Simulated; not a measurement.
# TlBr (Pm-3m): a volume series of phonon spectra, part 2 of 4

Wanted: mode Grüneisen parameters of TlBr and a free-energy fit over volumes.

DFT PBE, scalar-relativistic, plane waves, PAW.

So far. Step 2 (Probe on a coarse mesh): The start is under 1.4 GPa at this level and looks like an insulator or semiconductor on this mesh. Step 4 (Relaxing to small residual forces and stress): The residual pressure is -0.0017 GPa, small enough for phonons.

## 5. Phonons, V/V0 1

The same q-mesh and k-mesh are kept at every volume, so that much of their error can cancel in the differences.

The input, input.yaml:

```yaml
crystal:
  lattice:
    - [4.0528356198, 0.0, 0.0]
    - [0.0, 4.0528356198, 0.0]
    - [0.0, 0.0, 4.0528356198]
  atoms:
    - { symbol: Tl, position: [0.0, 0.0, 0.0] }
    - { symbol: Br, position: [0.5, 0.5, 0.5] }
kpoints:
  mp_grid: { grid: [8, 8, 8] }
hamiltonian:
  xc: pbe
scf:
  occupations: { method: fixed }
output:
  eigenvalues: true
phonons:
  method: dfpt
  dielectric: true
  rigid_motions: translations
  qmesh: [4, 4, 4]
  temperatures: { t_max: 1000, t_step: 50 }
  qpath:
    path:
      - [[0.0, 0.0, 0.0], [0.0, 0.5, 0.0], [0.5, 0.5, 0.0], [0.0, 0.0, 0.0], [0.5, 0.5, 0.5], [0.0, 0.5, 0.0]]
      - [[0.5, 0.5, 0.5], [0.5, 0.5, 0.0]]
    npoints: 10
```

On the command line:

```
dft run input.yaml --threads 2 --pin off --max-ram 5120MiB --backend cpu --events-out ev --progress --plain --runs-dir out
```

Numbers of over 12 decimals in the logs are rounded to 6 here.

Log:

```text
[...]
Crystal: 2 atoms, lattice volume = 66.570 Å³
Basis set: ecut = 420 eV, 1309 PW (Γ), exchange–correlation on 60×60×60 points (8 copies of the dense FFT grid, shifted against one another)
Bands: 14, of which v1, the nominal top of the filled ones, is band 10 counted from 1 (9 counted from 0)
Symmetry: 48 space group operations
k-points: 75 of 512 (irreducible under 8 space group operations, time reversal used)
[...]
SCF iter   1: F=—  HF=-14229.007432 eV  |F-HF|=—  |Δ(HF+E_count)|=         —  Δρ=7.23e-4  dr2=7.13e-4  ethr=1.77e-3  ⟨swp⟩=4.8  Hψ=4741  notcnv=0  defer=126
[...]
SCF iter  12: F=-14229.006732 eV  HF=-14229.006732 eV  |F-HF|=5.46e-12  |Δ(HF+E_count)|=  5.53e-10  Δρ=8.61e-8  dr2=3.65e-12  ethr=1.00e-12  ⟨swp⟩=7.1  Hψ=6203  notcnv=0
SCF 1 converged in 12 iterations: F = -14229.006732 eV  dr2 = 3.65e-12
[...]
DFPT response loops at Γ: preconditioner auto → none (the input reference at scf.mixing.eps_inf says where Resta's filter doesn't serve); β = 0.50; Broyden in place of MSR1
── the response to a field inside a basis, on 8×8×8 k-points: an SCF that follows is theirs, and a resumed run solves both again ──
Bands: 11, of which v1, the nominal top of the filled ones, is band 10 counted from 1 (9 counted from 0)
k-points: 20 of 512
[...]
Eigensolver: Dense (20 Hₖ)
SCF iter   1: F=—  HF=-14229.005434 eV  |F-HF|=—  |Δ(HF+E_count)|=         —  Δρ=3.90e-5  dr2=1.96e-7  ethr=1.00e-1
[...]
SCF iter   2: F=-14229.005437 eV  HF=-14229.005436 eV  |F-HF|=6.48e-7  |Δ(HF+E_count)|=   1.63e-6  Δρ=2.11e-5  dr2=6.34e-8  ethr=9.82e-10
SCF 1 converged in 2 iterations: F = -14229.005437 eV  dr2 = 6.34e-8
[...]
WARN: field response: ε∞ stands inside a basis, on 8×8×8 points; the force constants stand on the 8×8×8 k-mesh, whose period is 13.25 times the interband length at k = (0.0000, 0.0000, -0.5000), direct gap 1.994 eV, under 14: take them and everything formed from them as unconverged, and compare with a denser kpoints.mp_grid
NSCF: frozen V_eff on 35 k-points
[...]
DFPT response loops at q = (0, 0, 0.25) (fractional): preconditioner auto → Resta (q_TF=auto, 2.233 Å⁻¹)  ε∞=5.5 (no band partly filled); β = 1.00, the filter's whole step (`scf.mixing.beta` (0.50) is not read by the response loops at its default; to damp them type it under 1.00, their step now; it binds the ground state too); Broyden in place of MSR1
[...]
SCF converged after 12 iterations
Free energy (F): -14229.006732 eV
[...]
Internal energy: -14229.006732 eV  (E = F + TS)
E sigma→0 (E₀):  -14229.006732 eV
Fermi energy:    4.440411 eV
[...]
--- Band table (eV; the first three rows and the last of 75) ---
  k-point 0: bands = [... 6 lower, -0.0765, 3.3644, 3.3644, 3.3644, 11.4832, 11.4832, 11.4832, 11.5939]
  k-point 1: bands = [... 6 lower, -0.1789, 3.4238, 3.4238, 3.4266, 10.1351, 11.2966, 11.2966, 11.6929]
  k-point 2: bands = [... 6 lower, -0.4282, 3.5744, 3.5744, 3.6656, 8.5000, 10.8460, 10.8460, 11.9786]
  k-point 74: bands = [... 6 lower, 1.6738, 2.7796, 2.7796, 2.7796, 6.7926, 6.7926, 6.7926, 16.9391]
--- Phonons (Γ-DFPT): 2 representative perturbations + reference, on 75 of 512 k-points (Σ response iterations 6) ---
  k mesh reduced under 8 symmetry operations, with k and −k counted as one. Each operation leaves every solved perturbation unchanged. A smaller set is not considered because the run solves the response to a homogeneous field
  ASR residual: 9.126e-5 → 0.000e0 eV/Å²; symmetrization residual: 5.798e-5 eV/Å²
  ASR residual per site (eV/Å²): 9.13e-5 2.17e-5
  Γ frequencies (cm⁻¹): 0.00 0.00 0.00 17.22 17.22 17.22
  ε∞ (high-frequency dielectric tensor):
        5.699372     0.000000     0.000000
        0.000000     5.699372     0.000000
        0.000000     0.000000     5.699372
  ε⁰ (static dielectric tensor: ions relaxed, cell fixed):
      189.273816     0.000000     0.000000
        0.000000   189.273816     0.000000
        0.000000     0.000000   189.273816
  ε⁰ − ε∞ (ionic part):
      183.574444     0.000000     0.000000
        0.000000   183.574444     0.000000
        0.000000     0.000000   183.574444
  softest optical mode at Γ: 17.22 cm⁻¹; the repairs (sum rule, projections) moved no ω² at Γ by more than (1.14 cm⁻¹)²
  Born effective charges Z* (e; rows j = field, columns β = displacement):
    site 0:
         2.05722   -0.00000    0.00000
         0.00000    2.05722    0.00000
         0.00000    0.00000    2.05722
    site 1:
        -2.05722    0.00000    0.00000
        -0.00000   -2.05722   -0.00000
         0.00000   -0.00000   -2.05722
  Z* charge neutrality: 1.962e-3 e pre-enforcement
  solved inside a basis spanned on kpoints, on 8×8×8 k-points, its susceptibility summed on 12×12×12: ε∞ is read to err by 1.7e-2, Z* by 1.5e-2 e (field_mesh: kpoints solves on kpoints); Z* is corrected for what the basis lacks
  optical modes at Γ without the LO–TO term, one row a degenerate level:
      ω (cm⁻¹)  modes    IR ((D/Å)²/amu)
         17.22      3             5.0991
  optical modes at Γ + LO–TO along q̂ = [1.0000, 0.0000, 0.0000]:
      ω (cm⁻¹)  modes    IR ((D/Å)²/amu)
         17.22      2             3.3994
         99.25      1             1.6997
  optical modes at Γ + LO–TO along q̂ = [0.0000, 1.0000, 0.0000]:
      ω (cm⁻¹)  modes    IR ((D/Å)²/amu)
         17.22      2             3.3994
         99.25      1             1.6997
  optical modes at Γ + LO–TO along q̂ = [0.0000, 0.0000, 1.0000]:
      ω (cm⁻¹)  modes    IR ((D/Å)²/amu)
         17.22      2             3.3994
         99.25      1             1.6997
--- Phonons (arbitrary-q DFPT): 10 irreducible q on the 4×4×4 mesh ---
  q = [0.0000, 0.0000, 0.0000] (star 1, of the zone-centre solve; hermiticity 1.85e-3, symmetrization 9.66e-12): -0.00 -0.00 -0.00 17.22 17.22 17.22
  q = [0.0000, 0.0000, 0.2500] (star 6, 4 solved perturbations in 640 linear systems a pass and spin channel, the states on 200 of 512 k-point pairs; hermiticity 3.97e-5, symmetrization 1.12e-11): 8.47 8.47 32.27 32.27 41.80 99.49
[...]
q = [0.0000, 0.2500, -0.5000] (star 12, 6 solved perturbations on 200 of 512 k-point pairs; hermiticity 3.45e-5, symmetrization 5.37e-14): -1.44 26.12 34.90 49.03 52.67 81.76
[...]
sum rule: each row above includes the acoustic sum rule's correction from the zone centre's row sums; it moved no ω² by more than (0.35 cm⁻¹)²
  mesh force constants: q→R imaginary residual 1.89e-19; ASR residual 9.126e-5 → 0.000e0 eV/Å²; symmetrization residual 2.776e-16 eV/Å²
  interpolated dispersion: 63 rows × 6 modes
  density of states and harmonic sums: on the 16×16×16 q-mesh, interpolated from the force constants of a 4×4×4 supercell (with the dipole–dipole term)
  largest difference from the sums on the solved wave vectors: F 7.21e-2 eV, S 9.06e-5 and C_V 1.84e-5 eV/K
  zero-point energy: 0.016008 eV/cell   skipped modes (ω ≤ 0): 18, of them read as no rigid motion or as one in doubt: 15 (6.665e-2 modes/cell left out, lowest -9.51 cm⁻¹)   left out of the sums: 1.12e-2 of the cell's modes: C_V's classical limit lies that fraction below 3 k_B per atom; for a crystal, a wire or a layer, F and S can be off by more, and a phonons.interpolated_qmesh denser along its periods is the remedy for the sampling
```

The job ended after 4.4 min (2 threads of Arm Neoverse V1, shared host; peak memory 0.89 GiB; 8.8 min of CPU time).

This step gave:

- Γ frequencies: 0, 0, 0, 17.22, 17.22, 17.22 cm⁻¹ (negative: imaginary)
- lowest frequency on the path: -9.515 cm⁻¹
- point group: m-3m
- highest frequency: 99.6 cm⁻¹

LO-TO term included. Phonon branches along the path, in cm⁻¹:

| point | branch 1 | branch 2 | branch 3 | branch 4 | branch 5 | branch 6 |
| --- | --- | --- | --- | --- | --- | --- |
| Γ | 0 | 0 | 0 | 17 | 17 | 99 |
| halfway | 8 | 8 | 32 | 32 | 42 | 100 |
| X | 9 | 9 | 42 | 42 | 60 | 98 |
| halfway | -1 | 26 | 35 | 49 | 53 | 82 |
| M | -10 | 24 | 36 | 36 | 57 | 57 |
| halfway | 6 | 26 | 34 | 44 | 44 | 86 |
| Γ | 0 | 0 | 0 | 17 | 17 | 99 |
| halfway | 26 | 26 | 37 | 56 | 56 | 73 |
| R | 36 | 36 | 36 | 79 | 79 | 79 |
| halfway | 25 | 26 | 42 | 46 | 66 | 75 |
| X | 9 | 9 | 42 | 42 | 60 | 98 |
| jump to R | 36 | 36 | 36 | 79 | 79 | 79 |
| halfway | 26 | 36 | 36 | 62 | 69 | 69 |
| M | -10 | 24 | 36 | 36 | 57 | 57 |

The phonon branches as a text plot (rows in cm⁻¹):

```
     97 |*********             ******                   **
     93 |         *           *      **                *
     88 |          *                                  *
     84 |                    *         *
     79 |                  **                *****   *    *
     75 |           *     *             *   **   ****      **
     70 |            *                     **    * *        **
     66 |                *               ***      * *
     61 |      ***    * *                            *  **   ***
     56 |         * *******             *          *   *        *
     52 |     *    *       **                         *
     47 |    *    ***                  *            ** *      *
     43 |   *  ***   *    ****                      *   **
     38 |     *   **  * **    *      ****     ****** ***  *
     34 |   **      ************     **  *****  ***       *******
     29 |           **   ****  *    *    **        *        *   *
     25 |  *          ***    ** *   *  **           *        *
     20 |**       **           *** * **              *
     16 |                       * * *                 **      *
     11 |*   *****               * *                    **
      6 | ***     **         ***** *                           *
      2 |*                 **     *
     -3 |
     -7 |           *******                                     *
         Γ      X      M          Γ            R        X|R     M
```

The phonon density of states has structure finer than the step of the table below, so its rows give means over 2.5 cm⁻¹, whole bins alone (the curve runs from -9.5 to 99.5 cm⁻¹). Peaks (cm⁻¹: height): 9.50: 0.0892, 38.50: 0.185, 47.50: 0.104, 53.50: 0.0776, 71.50: 0.0776.

Tetrahedra on 16 16 16, mean over bins of 1 cm⁻¹. Table of phonon density of states by wavenumber; means over each step:

| wavenumber (cm⁻¹) | phonon density of states (1/cm⁻¹/cell) |
| --- | --- |
| -7.5 | 0.00444 |
| -5.0 | 0.00695 |
| -2.5 | 0.00664 |
| 0.0 | 0.00755 |
| 2.5 | 0.0101 |
| 5.0 | 0.0178 |
| 7.5 | 0.0525 |
| 10.0 | 0.0831 |
| 12.5 | 0.0609 |
| 15.0 | 0.0601 |
| 17.5 | 0.0596 |
| 20.0 | 0.0618 |
| 22.5 | 0.0671 |
| 25.0 | 0.0697 |
| 27.5 | 0.0805 |
| 30.0 | 0.0952 |
| 32.5 | 0.107 |
| 35.0 | 0.153 |
| 37.5 | 0.175 |
| 40.0 | 0.134 |
| 42.5 | 0.0687 |
| 45.0 | 0.0900 |
| 47.5 | 0.0999 |
| 50.0 | 0.0691 |
| 52.5 | 0.0638 |
| 55.0 | 0.0712 |
| 57.5 | 0.0613 |
| 60.0 | 0.0433 |
| 62.5 | 0.0359 |
| 65.0 | 0.0339 |
| 67.5 | 0.0370 |
| 70.0 | 0.0565 |
| 72.5 | 0.0682 |
| 75.0 | 0.0486 |
| 77.5 | 0.0358 |
| 80.0 | 0.0252 |
| 82.5 | 0.0242 |
| 85.0 | 0.0237 |
| 87.5 | 0.0241 |
| 90.0 | 0.0244 |
| 92.5 | 0.0249 |
| 95.0 | 0.0263 |
| 97.5 | 0.0248 |

The modes has structure finer than the step of the table below, so its rows give means over 5 cm⁻¹, whole bins alone (the curve runs from -19.3 to 113 cm⁻¹). Peaks (cm⁻¹: height): Br 37.9: 0.0804, 71.9: 0.0634; Tl 10.5: 0.0687, 35.4: 0.0881.

Phonopy on the run's constants, 15x15x15 mesh, Gaussian sigma 2.0 cm⁻¹. The modes by wavenumber; means over each step; values in 1/cm⁻¹/cell:

| wavenumber (cm⁻¹) | Br | Tl |
| --- | --- | --- |
| -15 | 0 | 9.0e-5 |
| -10 | 0 | 0.00278 |
| -5 | 6.0e-6 | 0.00723 |
| 0 | 7.6e-5 | 0.00626 |
| 5 | 3.8e-4 | 0.0280 |
| 10 | 7.8e-4 | 0.0635 |
| 15 | 0.00102 | 0.0607 |
| 20 | 0.00306 | 0.0585 |
| 25 | 0.00989 | 0.0629 |
| 30 | 0.0274 | 0.0683 |
| 35 | 0.0624 | 0.0832 |
| 40 | 0.0699 | 0.0561 |
| 45 | 0.0459 | 0.0423 |
| 50 | 0.0462 | 0.0296 |
| 55 | 0.0485 | 0.0160 |
| 60 | 0.0427 | 0.00502 |
| 65 | 0.0370 | 2.9e-4 |
| 70 | 0.0538 | 2.2e-4 |
| 75 | 0.0474 | 4.2e-4 |
| 80 | 0.0287 | 7.2e-4 |
| 85 | 0.0224 | 0.00120 |
| 90 | 0.0217 | 0.00187 |
| 95 | 0.0217 | 0.00290 |
| 100 | 0.00882 | 0.00176 |
| 105 | 2.3e-4 | 5.7e-5 |
| 110 | 0 | 0 |

Born charge (rows field, columns displacement) (e), principal values of the symmetric part by kind of site:

| atom | atoms with these values | low | middle | high | mean |
| --- | --- | --- | --- | --- | --- |
| Tl1 | 1 | 2.06 | 2.06 | 2.06 | 2.06 |
| Br2 | 1 | -2.06 | -2.06 | -2.06 | -2.06 |

In full for Tl1:

```
2.06 0.00 0.00
0.00 2.06 0.00
0.00 0.00 2.06
```

ε∞:

```
5.70 0.00 0.00
0.00 5.70 0.00
0.00 0.00 5.70
```

No LO-TO term. Modes at Γ, with each element's share of the kinetic energy:

| mode | frequency (cm⁻¹) | symmetry | Tl % | Br % |
| --- | --- | --- | --- | --- |
| 1 | 0.0 | T1u | 72 | 28 |
| 2 | 0.0 | T1u | 72 | 28 |
| 3 | 0.0 | T1u | 72 | 28 |
| 4 | 17.2 | T1u | 28 | 72 |
| 5 | 17.2 | T1u | 28 | 72 |
| 6 | 17.2 | T1u | 28 | 72 |

Displacements in mode 4 (17.2 cm⁻¹), the largest set to 1:
```
Tl1 -0.39 -0.34  0.00
Br2  1.00  0.86 -0.01
```

The lowest solved frequency is -9.51 cm⁻¹, so the cell is unstable here and gives no valid free energy.

## 6. Single point at a scaled cell, V/V0 1.015

Symmetry fixes every atom, so a single point at the scaled cell gives the energy and pressure of this member.

The cell differs from the one that the last finished run ended in (a 4.053 → 4.073 Å, b 4.053 → 4.073 Å, c 4.053 → 4.073 Å).

input.yaml, the sections that differ from step 5:

```yaml
crystal:
  lattice:
    - [4.072999313, 0.0, 0.0]
    - [0.0, 4.072999313, 0.0]
    - [0.0, 0.0, 4.072999313]
  atoms:
    - { symbol: Tl, position: [0.0, 0.0, 0.0] }
    - { symbol: Br, position: [0.5, 0.5, 0.5] }
output:
  forces: true
  stress: true
  eigenvalues: true
# kpoints, hamiltonian, scf: as in step 5
# phonons: removed
```

Log:

```text
[...]
Crystal: 2 atoms, lattice volume = 67.568 Å³
Basis set: ecut = 420 eV, 1357 PW (Γ), exchange–correlation on 60×60×60 points (8 copies of the dense FFT grid, shifted against one another)
Bands: 14, of which v1, the nominal top of the filled ones, is band 10 counted from 1 (9 counted from 0)
Symmetry: 48 space group operations
[...]
k-points: 35 of 512
[...]
SCF iter   1: F=—  HF=-14229.006501 eV  |F-HF|=—  |Δ(HF+E_count)|=         —  Δρ=7.24e-4  dr2=7.51e-4  ethr=1.77e-3  ⟨swp⟩=4.8  Hψ=2214  notcnv=0  defer=57
[...]
SCF iter  11: F=-14229.005829 eV  HF=-14229.005829 eV  |F-HF|=3.44e-8  |Δ(HF+E_count)|=   7.04e-7  Δρ=4.52e-6  dr2=1.13e-8  ethr=5.00e-10  ⟨swp⟩=7.3  Hψ=3150  notcnv=0
SCF 1 converged in 11 iterations: F = -14229.005829 eV  dr2 = 1.13e-8
[...]
SCF converged after 11 iterations
Free energy (F): -14229.005829 eV
[...]
Internal energy: -14229.005829 eV  (E = F + TS)
E sigma→0 (E₀):  -14229.005829 eV
Fermi energy:    4.254058 eV
[...]
--- Stress (GPa, compression-positive) ---
       -0.283445      -0.000000       0.000000
       -0.000000      -0.283445       0.000000
        0.000000       0.000000      -0.283445
  P = ⅓ Tr σ = -0.2834 GPa (-2.834 kbar)
--- Band table (eV; the first three rows and the last of 35) ---
  k-point 0: bands = [... 6 lower, -0.2311, 3.2376, 3.2376, 3.2376, 11.2459, 11.2459, 11.2459, 11.4434]
  k-point 1: bands = [... 6 lower, -0.3256, 3.2940, 3.2952, 3.2952, 9.9273, 11.0674, 11.0674, 11.5429]
  k-point 2: bands = [... 6 lower, -0.5571, 3.4412, 3.4412, 3.5178, 8.3069, 10.6349, 10.6349, 11.8301]
  k-point 34: bands = [... 6 lower, 1.4788, 2.6621, 2.6621, 2.6621, 6.6591, 6.6591, 6.6591, 16.6695]
```

The job ended after 1.5 s (2 threads; peak memory 0.32 GiB; 2.8 s of CPU time).

Numbers from this step:

```
pressure          : -0.2834 GPa
gap on the k-mesh : 2.029 eV
volume per atom   : 33.78 Å³
```

At this level the gap is 2.03 eV on the k-mesh of the self-consistent run, which can miss the band edges.

## 7. Phonons, V/V0 1.015

The same q-mesh and k-mesh are kept at every volume, so that much of their error can cancel in the differences.

input.yaml, the sections that differ from step 6:

```yaml
output:
  eigenvalues: true
phonons:
  method: dfpt
  dielectric: true
  rigid_motions: translations
  qmesh: [4, 4, 4]
  temperatures: { t_max: 1000, t_step: 50 }
  qpath:
    path:
      - [[0.0, 0.0, 0.0], [0.0, 0.5, 0.0], [0.5, 0.5, 0.0], [0.0, 0.0, 0.0], [0.5, 0.5, 0.5], [0.0, 0.5, 0.0]]
      - [[0.5, 0.5, 0.5], [0.5, 0.5, 0.0]]
    npoints: 10
# crystal, kpoints, hamiltonian, scf: as in step 6
```

Log:

```text
[...]
Crystal: 2 atoms, lattice volume = 67.568 Å³
Basis set: ecut = 420 eV, 1357 PW (Γ), exchange–correlation on 60×60×60 points (8 copies of the dense FFT grid, shifted against one another)
Bands: 14, of which v1, the nominal top of the filled ones, is band 10 counted from 1 (9 counted from 0)
Symmetry: 48 space group operations
k-points: 75 of 512 (irreducible under 8 space group operations, time reversal used)
[...]
optical modes at Γ + LO–TO along q̂ = [0.0000, 1.0000, 0.0000]:
      ω (cm⁻¹)  modes    IR ((D/Å)²/amu)
          6.24      2             3.3547
         97.33      1             1.6774
  optical modes at Γ + LO–TO along q̂ = [0.0000, 0.0000, 1.0000]:
      ω (cm⁻¹)  modes    IR ((D/Å)²/amu)
          6.24      2             3.3547
         97.33      1             1.6774
--- Phonons (arbitrary-q DFPT): 10 irreducible q on the 4×4×4 mesh ---
[...]
interpolated dispersion: 63 rows × 6 modes
[...]
[key lines of the parts left out:]
SCF converged after 14 iterations
Free energy (F): -14229.005829 eV
Fermi energy:    4.254067 eV
```

It took 4.7 min on 2 threads; peak memory 0.91 GiB; 9.3 min of CPU time.

LO-TO term included. The phonon branches at the labelled points (cm⁻¹):

| point | branch 1 | branch 2 | branch 3 | branch 4 | branch 5 | branch 6 |
| --- | --- | --- | --- | --- | --- | --- |
| Γ | 0 | 0 | 0 | 6 | 6 | 97 |
| halfway | 4 | 4 | 28 | 28 | 41 | 98 |
| X | 4 | 4 | 39 | 39 | 59 | 96 |
| halfway | -8 | 24 | 31 | 48 | 49 | 80 |
| M | -12 | 19 | 34 | 34 | 55 | 55 |
| halfway | -5 | 24 | 30 | 42 | 42 | 84 |
| Γ | 0 | 0 | 0 | 6 | 6 | 97 |
| halfway | 25 | 25 | 35 | 54 | 54 | 71 |
| R | 34 | 34 | 34 | 76 | 76 | 76 |
| halfway | 23 | 24 | 38 | 45 | 63 | 72 |
| X | 4 | 4 | 39 | 39 | 59 | 96 |
| jump to R | 34 | 34 | 34 | 76 | 76 | 76 |
| halfway | 24 | 34 | 34 | 59 | 67 | 67 |
| M | -12 | 19 | 34 | 34 | 55 | 55 |

The phonon branches as a text plot (rows in cm⁻¹):

```
     95 |*********             ******                   **
     91 |         *           *      **                *
     86 |          *         *                        *
     82 |                              *
     77 |                  **                *****   *    *
     72 |           *     *             *   **  *** *      *
     68 |            *                     **    * *        **
     63 |                *               ***      * *
     59 |      ***    * *                            *  **   ***
     54 |     *   ** ******             *          *   *        *
     49 |           *      **                         *
     45 |    *    ***      **          *            ** *
     40 |   *  ***   *    *  *                      *   **    *
     36 |     *   **  ****    *      ****    ******* ***  *******
     31 |    *       **  ***** *     **  ****    **        *   *
     27 |  **       **    ******        ***        **       *
     22 |          *  * **    ***   *  *            **       *  *
     17 | **      *    *       **    **              **
     13 | *                     ** **                 **      *
      8 |*       *               ***                   **
      4 |*********             ***                       *
     -1 |                     *   *                            *
     -6 |         **       ***
    -10 |           *******                                     *
         Γ      X      M          Γ            R        X|R     M
```

The lowest solved frequency is -12.4 cm⁻¹, so the cell is unstable here and gives no valid free energy.

(Part 2 of 4 ends here.)

[Logs are printed without paths, hosts, clocks, repeated set-up lines and the standing remarks that a program may print on its own settings, such as how far it seeks lower states.]

[Hosts, paths, dates, database ids (printed as entryN), source tags and the programs' standing remarks are cut or masked in the printed files.]

[A step with changed settings may run another functional than the one named; its input shows which.]

[Of the runs on displaced cells, only some may be shown.]
